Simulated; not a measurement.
**Carriers in NaCl**

Aim: where do the bands of NaCl have their extrema, how heavy are electrons and holes, and what Seebeck coefficient follows?

Calculated with an electronic-structure code; DFT PBE, scalar-relativistic, plane waves, PAW.

The database entry behind the starting cell differs from later determinations by our own check (an axis about 0.4 % short against later determinations), so it need not match the best structure at ambient conditions.

## (1) Set-up

The structure is cubic, space group Fm-3m (No. 225). Conventional cell: a = 5.620 Å, b = 5.620 Å, c = 5.620 Å, α = 90.00°, β = 90.00°, γ = 90.00°. Nearest to Na lie 6 Cl at 2.81 Å. Cl has 6 Na at 2.81 Å nearest. Farther neighbours and most contacts between anions are not listed.

## (2) A first look on a coarse mesh

A cheap first run: it tells metal from semiconductor and sets the mesh and the occupations of what follows.

Contents of input.yaml:

```yaml
crystal:
  lattice:
    - [0.0, 2.81, 2.81]
    - [2.81, 0.0, 2.81]
    - [2.81, 2.81, 0.0]
  atoms:
    - { symbol: Na, position: [0.0, 0.0, 0.0] }
    - { symbol: Cl, position: [0.5, 0.5, 0.5] }
kpoints:
  mp_grid: { grid: [6, 6, 6] }
hamiltonian:
  xc: pbe
scf:
  occupations: { method: gaussian, width: 0.05 }
output:
  forces: true
  stress: true
  eigenvalues: true
```

Run with:

```
dft run input.yaml --threads 8 --pin off --max-ram 16384MiB --backend cpu --events-out ev --progress --plain --runs-dir out
```

Numbers of over 12 decimals in the logs are rounded to 6 here.

The program printed:

```text
Engine: dft, aarch64-unknown-linux-gnu
Pseudopotentials: kind: paw
Pseudopotential: Na, paw, valence charge 9, recommended cutoff 420 eV (normal), Na.paw
Pseudopotential: Cl, paw, valence charge 7, recommended cutoff 420 eV (normal), Cl.paw
Functional definition: PBE
  parameter kappa = 0.804
  parameter beta = 0.066725
  exchange = pbe_x(kappa = kappa, mu = beta*pi^2/3)
  correlation = pbe_c(beta = beta)
Crystal: 2 atoms, lattice volume = 44.376 Å³
Basis set: ecut = 420 eV, 893 PW (Γ), exchange–correlation on 54×54×54 points (8 copies of the dense FFT grid, shifted against one another)
Bands: 12, of which v1, the nominal top of the filled ones, is band 8 counted from 1 (7 counted from 0)
Symmetry: 48 space group operations
Space group: Fm-3m (ITA 225), of the structure as read, at distance tolerance 3.5e-5 Å
k-points: 16 of 216
Non-local potential: Na, projectors of the file, l = 0: 3, l = 1: 2, l = 2: 1
Non-local potential: Cl, projectors of the file, l = 0: 2, l = 1: 2, l = 2: 2
PAW form: soft (Blöchl's): semilocal exchange-correlation on the pseudo side does not see the compensation charge
PAW one-centre angular grid: Na, 110 points (default); XC on 64 Gauss nodes
PAW one-centre angular grid: Cl, 110 points (default); XC on 64 Gauss nodes
Initial density: superposition of atomic densities (neutral atoms: chi_scale 0, normalization atom), corrected by the library's trained network
Initial wavefunctions: pseudopotential atomic-orbital guess
Functional: x = pbe(κ = 0.804, μ = 0.219515), c = pbe(β = 0.066725)
SCF iter   1: F=—  HF=-2569.549359 eV  |F-HF|=—  |Δ(HF+E_count)|=         —  Δρ=9.92e-4  dr2=5.98e-4  ethr=1.77e-3  ⟨swp⟩=5.8  Hψ=1132  notcnv=0
preconditioner: auto → none  [insulator: Δε(μ)=5.147 eV  Ē_g=20.974 eV  σ=0.050 eV  W_gap=1.00  n_scr=14 (ndim 8)  ℏωp=20.9 eV  f_vac=0.032  D(μ)=0.00/eV (n_scr^D=0)  ε∞_Penn≈2.0]
SCF iter   2: F=—  HF=-2569.549519 eV  |F-HF|=—  |Δ(HF+E_count)|=   1.61e-4  Δρ=1.10e-3  dr2=8.00e-4  ethr=3.74e-6  ⟨swp⟩=2.0  Hψ=432  notcnv=0
SCF iter   3: F=—  HF=-2569.549304 eV  |F-HF|=—  |Δ(HF+E_count)|=   2.16e-4  Δρ=5.46e-4  dr2=2.04e-4  ethr=3.74e-6  ⟨swp⟩=2.0  Hψ=229  notcnv=0
SCF iter   4: F=—  HF=-2569.549242 eV  |F-HF|=—  |Δ(HF+E_count)|=   6.16e-5  Δρ=2.14e-4  dr2=3.23e-5  ethr=1.28e-6  ⟨swp⟩=2.0  Hψ=218  notcnv=0
SCF iter   5: F=—  HF=-2569.549270 eV  |F-HF|=—  |Δ(HF+E_count)|=   2.80e-5  Δρ=4.63e-5  dr2=1.43e-6  ethr=2.02e-7  ⟨swp⟩=2.0  Hψ=249  notcnv=0
SCF iter   6: F=—  HF=-2569.549270 eV  |F-HF|=—  |Δ(HF+E_count)|=   2.99e-7  Δρ=2.44e-5  dr2=4.13e-7  ethr=8.95e-9  ⟨swp⟩=1.3  Hψ=212  notcnv=0
SCF iter   7: F=-2569.549269 eV  HF=-2569.549269 eV  |F-HF|=1.95e-8  |Δ(HF+E_count)|=   1.29e-7  Δρ=6.42e-6  dr2=2.65e-8  ethr=6.25e-10  ⟨swp⟩=2.9  Hψ=655  notcnv=0
SCF 1 converged in 7 iterations: F = -2569.549269 eV  dr2 = 2.65e-8
  greatest PAW one-centre occupation: 0.999 electrons in one spin orbital (limit 2), on the Na atom at site 0 (counted from 0), in its partial waves of l = 0
SCF converged after 7 iterations
Free energy (F): -2569.549269 eV
Harris-Foulkes:  -2569.549269 eV  (|F-HF|=1.95e-8)
Internal energy: -2569.549269 eV  (E = F + TS)
E sigma→0 (E₀):  -2569.549269 eV
Fermi energy:    3.761213 eV
--- Per-component energies (eV) ---
  E_band       = -233.296909
  E_kinetic    = 283.216931
  E_local      = -1524.497313  (includes V_loc(G=0)·N_el)
  E_nonlocal   = 143.599255
  E_hartree    = 537.303144
  E_xc         = -147.141280
  E_vxc        = -173.452637  (∫ρ·V_xc dr)
  E_paw        = -922.544916  (= ΣΔE_a)
  E_vpaw       = -36.772531  (= ΣTr[D̂ρ^β])
  E_aug_tail   = 0.000067  (compensation charges beyond the density's cutoff)
  E_ewald      = -939.485157
  E_smearing   = -0.000000  (= −TS)
  E_closure    = -0.000000  (closes the sum)
  Σ components = -2569.549269   (vs F -2569.549269, Δ=0.00e0)
--- Forces (eV/Å), atoms counted from 1 ---
  atom   1  Na    -0.00000000     0.00000000    -0.00000000
  atom   2  Cl     0.00000000     0.00000000    -0.00000000
  max |Σ_I F_I| component: 5.54e-30 eV/Å
--- Stress (GPa, compression-positive) ---
        1.044565      -0.000000       0.000000
        0.000000       1.044565      -0.000000
       -0.000000       0.000000       1.044565
  P = ⅓ Tr σ = 1.0446 GPa (10.446 kbar)
--- Band table (eV; the first three rows and the last of 16) ---
  k-point 0: bands = [... 4 lower, -11.4937, 1.1865, 1.1865, 1.1865, 6.3354, 12.2296, 12.2296, 12.2296]
  k-point 1: bands = [... 4 lower, -11.4112, 0.5772, 1.1161, 1.1161, 7.1537, 11.4754, 12.5108, 12.5108]
  k-point 2: bands = [... 4 lower, -11.2391, -0.3668, 0.9820, 0.9820, 8.2612, 11.2982, 12.3256, 12.3256]
  k-point 15: bands = [... 4 lower, -11.0873, -0.2711, 0.2614, 0.4603, 9.5845, 10.0589, 11.7200, 13.2577]
```

Wall time 0.41 s (8 threads of Arm Neoverse N1, shared host); peak memory 0.35 GiB.

Numbers from this step:

```
free energy                         : -2569.5493 eV
pressure                            : 1.045 GPa
energy per atom                     : -1284.7746 eV
volume per atom                     : 22.19 Å³
VBM k                               : 0, 0, 0
CBM k                               : 0, 0, 0
gap on the ground-state mesh        : 5.149 eV
direct gap on the ground-state mesh : 5.149 eV
```

The cell starts compressed (1.0 GPa), and the mesh shows a gap of 5.15 eV.

## (3) The cell as tabulated

The cell keeps its given size, so that the results do not carry the functional's error in volume. Symmetry or small forces leave the ions in place.

input.yaml, the sections that differ from step 2:

```yaml
kpoints:
  mp_grid: { grid: [8, 8, 8] }
scf:
  occupations: { method: gaussian, width: 0.02 }
output:
  forces: true
  stress: true
  eigenvalues: true
  populations: true
  write_density: true
  write_potential: true
  elf: true
  volumetric_format: npy
# crystal, hamiltonian: as in step 2
```

The program printed:

```text
[...]
Crystal: 2 atoms, lattice volume = 44.376 Å³
Basis set: ecut = 420 eV, 893 PW (Γ), exchange–correlation on 54×54×54 points (8 copies of the dense FFT grid, shifted against one another)
Bands: 12, of which v1, the nominal top of the filled ones, is band 8 counted from 1 (7 counted from 0)
Symmetry: 48 space group operations
[...]
k-points: 29 of 512
[...]
SCF iter   1: F=—  HF=-2569.549421 eV  |F-HF|=—  |Δ(HF+E_count)|=         —  Δρ=9.60e-4  dr2=5.72e-4  ethr=1.77e-3  ⟨swp⟩=6.0  Hψ=2055  notcnv=0
[...]
SCF iter   7: F=-2569.549294 eV  HF=-2569.549294 eV  |F-HF|=3.30e-8  |Δ(HF+E_count)|=   8.12e-8  Δρ=8.05e-6  dr2=4.53e-8  ethr=6.25e-10  ⟨swp⟩=8.2  Hψ=1759  notcnv=0
SCF 1 converged in 7 iterations: F = -2569.549294 eV  dr2 = 4.53e-8
[...]
SCF converged after 7 iterations
Free energy (F): -2569.549294 eV
[...]
Internal energy: -2569.549294 eV  (E = F + TS)
E sigma→0 (E₀):  -2569.549294 eV
Fermi energy:    3.760994 eV
[...]
--- Stress (GPa, compression-positive) ---
        1.044113       0.000000       0.000000
       -0.000000       1.044113      -0.000000
       -0.000000       0.000000       1.044113
  P = ⅓ Tr σ = 1.0441 GPa (10.441 kbar)
--- Band table (eV; the first three rows and the last of 29) ---
  k-point 0: bands = [... 4 lower, -11.4937, 1.1865, 1.1865, 1.1865, 6.3354, 12.2296, 12.2296, 12.2296]
  k-point 1: bands = [... 4 lower, -11.4457, 0.8126, 1.1450, 1.1450, 6.8351, 11.7129, 12.4212, 12.4212]
  k-point 2: bands = [... 4 lower, -11.3264, 0.0741, 1.0480, 1.0480, 7.8096, 11.1869, 12.5117, 12.5117]
  k-point 28: bands = [... 4 lower, -11.0830, -0.0193, -0.0193, 0.4215, 10.0275, 10.8855, 10.8855, 12.5501]
--- Löwdin populations: 2 sites ---
  site symbol       q [e]
     0     Na      8.3003
     1     Cl      7.6634
  spilling = 0.002270 (of n_electrons = 16.000000)
```

Run time: 0.57 s. Hardware: 8 threads; peak memory 0.38 GiB.

Numbers from this step:

```yaml
pressure: 1.044 GPa
```

Electrostatic potential energy in the ac plane of the conventional cell at fractional y = 0.000, with atoms of Na and Cl within 0.2 Å of it. With pseudopotentials it is smooth inside the atoms' cores, unlike the true potential.

Ten even steps from '_' (-57 eV) to '@' (7 eV), each cell a mean:
```
__--%%@@@@%%==....::##@@@@@@**..
++##@@@@@@@@##====**%%@@@@@@%%**
@@@@@@@@@@@@@@%%%%@@@@@@@@@@@@@@
@@@@@@@@@@@@@@@@@@@@@@@@@@@@@@@@
@@@@@@@@@@@@@@@@@@@@@@@@@@@@@@@@
**%%@@@@@@@@@@%%%%%%@@@@@@@@%%##
::==%%@@@@@@##--::**%%@@@@@@**::
__::**@@@@@@++____::%%@@@@%%==..
..::##@@@@@@**..__--%%@@@@%%==..
==**%%@@@@@@%%**++##@@@@@@@@##==
%%@@@@@@@@@@@@@@@@@@@@@@@@@@@@%%
@@@@@@@@@@@@@@@@@@@@@@@@@@@@@@@@
@@@@@@@@@@@@@@@@@@@@@@@@@@@@@@@@
%%%%@@@@@@@@%%##**%%@@@@@@@@@@%%
::**%%@@@@@@**::::==%%@@@@@@##--
__::%%@@@@%%==..__::**@@@@@@++__
```
Columns run along a (5.6 Å; values clipped at the 3rd and 97th percentile), rows up along c (5.6 Å), edges of the conventional cell, whose origin can differ from the input's. Atoms in or near the plane, at fractional coordinates: Na at (0.00, 0.00), Na at (0.50, 0.50), Cl at (0.50, 0.00), Cl at (0.00, 0.50).

Valence density in the ac plane of the conventional cell at fractional y = 0.000, with atoms of Na and Cl within 0.2 Å of it. It is the smooth field of the valence electrons, not physical close to the nuclei.

Ten steps, logarithmic in the rise over the least value, from '0' (0 e/Å³) to '9' (17 e/Å³), each cell a mean:
```
9720134445420058
5300023444310015
1000012332100000
0000000111000000
2110000000000012
4321000221000134
4431003775101245
2442015997201344
4542005897201344
4431001553000234
3210000010000123
1100000000000001
0000001221100000
2100013443210002
7510124544310037
9720134424420159
```
Columns run along a (5.6 Å), rows up along c (5.6 Å), edges of the conventional cell, whose origin can differ from the input's. Atoms in or near the plane, at fractional coordinates: Na at (0.00, 0.00), Na at (0.50, 0.50), Cl at (0.50, 0.00), Cl at (0.00, 0.50).

ELF in the ac plane of the conventional cell at fractional y = 0.000, with atoms of Na and Cl within 0.2 Å of it. It is the smooth field of the valence electrons, not physical close to the nuclei.

Values, 16 rows by 16 columns, each cell a mean:
```
0.44 0.57 0.26 0.08 0.54 0.83 0.84 0.64 0.55 0.79 0.86 0.74 0.25 0.10 0.49 0.50
0.52 0.39 0.09 0.07 0.46 0.77 0.86 0.84 0.84 0.86 0.83 0.65 0.20 0.04 0.26 0.49
0.11 0.06 0.02 0.04 0.25 0.59 0.77 0.83 0.84 0.81 0.70 0.42 0.10 0.02 0.04 0.10
0.25 0.24 0.16 0.06 0.07 0.25 0.46 0.54 0.55 0.51 0.35 0.13 0.04 0.10 0.20 0.25
0.75 0.70 0.55 0.26 0.06 0.04 0.07 0.08 0.09 0.08 0.05 0.03 0.13 0.42 0.65 0.74
0.86 0.85 0.78 0.55 0.16 0.02 0.09 0.26 0.31 0.19 0.04 0.05 0.35 0.70 0.83 0.86
0.73 0.83 0.85 0.70 0.24 0.06 0.39 0.57 0.54 0.52 0.19 0.08 0.51 0.81 0.86 0.79
0.38 0.73 0.86 0.75 0.25 0.11 0.52 0.44 0.31 0.54 0.31 0.09 0.55 0.84 0.84 0.55
0.55 0.79 0.86 0.74 0.25 0.10 0.49 0.50 0.44 0.57 0.26 0.08 0.54 0.83 0.84 0.64
0.84 0.86 0.83 0.65 0.20 0.04 0.26 0.49 0.52 0.39 0.09 0.07 0.46 0.77 0.86 0.84
0.84 0.81 0.70 0.42 0.10 0.02 0.04 0.10 0.11 0.06 0.02 0.04 0.25 0.59 0.77 0.83
0.55 0.51 0.35 0.13 0.04 0.10 0.20 0.25 0.25 0.24 0.16 0.06 0.07 0.25 0.46 0.54
0.09 0.08 0.05 0.03 0.13 0.42 0.65 0.74 0.75 0.70 0.55 0.26 0.06 0.04 0.07 0.08
0.31 0.19 0.04 0.05 0.35 0.70 0.83 0.86 0.86 0.85 0.78 0.55 0.16 0.02 0.09 0.26
0.54 0.52 0.19 0.08 0.51 0.81 0.86 0.79 0.73 0.83 0.85 0.70 0.24 0.06 0.39 0.57
0.31 0.54 0.31 0.09 0.55 0.84 0.84 0.55 0.38 0.73 0.86 0.75 0.25 0.11 0.52 0.44
```
Columns run along a (5.6 Å), rows up along c (5.6 Å), edges of the conventional cell, whose origin can differ from the input's. Atoms in or near the plane, at fractional coordinates: Na at (0.00, 0.00), Na at (0.50, 0.50), Cl at (0.50, 0.00), Cl at (0.00, 0.50).

## (4) Band mesh and path

Transport needs the bands over the whole zone. They are solved at fixed density on 16×16×16 points, with empty bands.

input.yaml, the sections that differ from step 3:

```yaml
kpoints:
  mp_grid: { grid: [8, 8, 8] }
  band_path:
    path:
      - [[0.0, 0.0, 0.0], [0.5, 0.0, 0.5], [0.625, 0.25, 0.625]]
      - [[0.375, 0.375, 0.75], [0.0, 0.0, 0.0], [0.5, 0.5, 0.5], [0.5, 0.25, 0.75], [0.5, 0.0, 0.5]]
    npoints: 8
scf:
  occupations: { method: gaussian, width: 0.01 }
  n_extra_bands: 8
output:
  eigenvalues: true
  boltztrap: { nscf_kmesh: [16, 16, 16] }
checkpoint:
  read: start.run
  write: ck
  compress: false
  write_wavefunctions: false
  write_every: 100000
# crystal, hamiltonian: as in step 3
```

The program printed:

```text
Warning: checkpoint.read: basis.xc_grid differs: saved 2, current 1 (points along each axis for each point of the dense box; where the key is left out runs that use forces, runs that use the stress, dielectric runs by a finite field, finite-displacement phonons, runs of phonons.displacement_patterns under a GGA or a meta-GGA, phonons by method: dfpt, dielectric runs by the response, runs on support functions, runs on [...]
[...]
Crystal: 2 atoms, lattice volume = 44.376 Å³
Basis set: ecut = 420 eV, 893 PW (Γ)
Bands: 16, of which v1, the nominal top of the filled ones, is band 8 counted from 1 (7 counted from 0)
Symmetry: 48 space group operations
[...]
k-points: 29 of 512
[...]
iter 1 solved again at ethr=3.34e-6 eV; its pass at ethr=3.10e-3 eV (dr2=5.35e-4 eV) is discarded
SCF iter   1: F=—  HF=-2569.549269 eV  |F-HF|=—  |Δ(HF+E_count)|=         —  Δρ=7.49e-6  dr2=1.62e-8  ethr=3.34e-6  ⟨swp⟩=3.5  Hψ=3757  notcnv=0
eigensolver tolerance schedule: the retry pair's looser diagonalisation over-reported the residual by 32996.65 of it (diagonalisation noise at an unbounded share of the residual, at the tolerance the schedule requests for it); recorded, not acted on — ethr = c·dr2/N_el stays at c = 1.0e-1
[...]
SCF iter   2: F=—  HF=-2569.549272 eV  |F-HF|=—  |Δ(HF+E_count)|=   3.12e-6  Δρ=2.96e-6  dr2=4.62e-9  ethr=1.01e-10  ⟨swp⟩=4.3  Hψ=1529  notcnv=0
SCF iter   3: F=-2569.549272 eV  HF=-2569.549272 eV  |F-HF|=1.54e-10  |Δ(HF+E_count)|=   1.05e-9  Δρ=1.43e-6  dr2=7.83e-10  ethr=2.89e-11  ⟨swp⟩=1.0  Hψ=1160  notcnv=0
SCF 1 converged in 3 iterations: F = -2569.549272 eV  dr2 = 7.83e-10
[...]
NSCF: frozen V_eff on 50 k-points
[...]
SCF converged after 3 iterations
Free energy (F): -2569.549272 eV
[...]
Internal energy: -2569.549272 eV  (E = F + TS)
E sigma→0 (E₀):  -2569.549272 eV
Fermi energy:    3.760876 eV
[...]
--- Band table (eV; the first three rows and the last of 29) ---
  k-point 0: bands = [... 4 lower, -11.4939, 1.1864, 1.1864, 1.1864, 6.3353, 12.2295, 12.2295, 12.2295, ... 4 higher]
  k-point 1: bands = [... 4 lower, -11.4458, 0.8125, 1.1449, 1.1449, 6.8351, 11.7129, 12.4212, 12.4212, ... 4 higher]
  k-point 2: bands = [... 4 lower, -11.3266, 0.0740, 1.0479, 1.0479, 7.8095, 11.1868, 12.5118, 12.5118, ... 4 higher]
  k-point 28: bands = [... 4 lower, -11.0832, -0.0194, -0.0194, 0.4214, 10.0276, 10.8854, 10.8854, 12.5502, ... 4 higher]
```

It took 1.2 s on 8 threads; peak memory 0.36 GiB; 7.2 s of CPU time.

Electronic bands along the path, in eV, zero at the Fermi level of the run; v1 is the highest filled band, c1 the lowest empty one:

| point | v3 | v2 | v1 | c1 | c2 |
| --- | --- | --- | --- | --- | --- |
| Γ | -2.57 | -2.57 | -2.57 | 2.57 | 8.47 |
| halfway | -3.65 | -2.90 | -2.90 | 4.55 | 6.51 |
| X | -4.26 | -3.18 | -3.18 | 4.97 | 5.46 |
| halfway | -4.19 | -3.35 | -3.15 | 5.21 | 5.74 |
| U | -4.00 | -3.71 | -3.08 | 5.66 | 6.46 |
| jump to K | -4.00 | -3.71 | -3.08 | 5.66 | 6.46 |
| halfway | -3.81 | -3.05 | -2.73 | 4.74 | 7.09 |
| Γ | -2.57 | -2.57 | -2.57 | 2.57 | 8.47 |
| halfway | -3.69 | -2.71 | -2.71 | 4.05 | 7.43 |
| L | -4.53 | -2.84 | -2.84 | 4.70 | 8.14 |
| halfway | -4.25 | -3.35 | -2.99 | 5.76 | 6.97 |
| W | -3.78 | -3.78 | -3.34 | 6.27 | 7.12 |
| halfway | -4.13 | -3.37 | -3.26 | 5.49 | 5.96 |
| X | -4.26 | -3.18 | -3.18 | 4.97 | 5.46 |

The electronic bands as a text plot (rows in eV, shown from -4.5 to 5.5 only):

```
    5.3 |         +  + ++     ++                     +        ++
    4.8 |       ++ ++++         +               +++++           +
    4.4 |     ++                             +++
    4.0 |    +                   ++         +
    3.6 |                                  +
    3.2 |  ++                      ++    ++
    2.8 |++                          ++++
    2.3 |
    1.9 |
    1.5 |
    1.1 |
    0.7 |
    0.3 |
   -0.2 |
   -0.6 |
   -1.0 |
   -1.4 |
   -1.8 |
   -2.2 |
   -2.7 |*****                **********************
   -3.1 |  ** ****************  *  **    **       *******    ****
   -3.5 |    ***       ***  **** **        **         *********
   -3.9 |       **       ********            **         *****
   -4.3 |         *******                      *********     ****
         Γ           X  U|K            Γ         L        W     X
```

The path shows a direct gap of 5.15 eV (valence top at Γ, conduction bottom at Γ).

(Part 1 of 2 ends here.)

[Launcher and loader lines and one remark on files are left out of these logs.]

[Logs are printed without paths, hosts, clocks, repeated set-up lines and the standing remarks that a program may print on its own settings, such as how far it seeks lower states.]

[Hosts, paths, dates, database ids (printed as entryN), source tags and the programs' standing remarks are cut or masked in the printed files.]
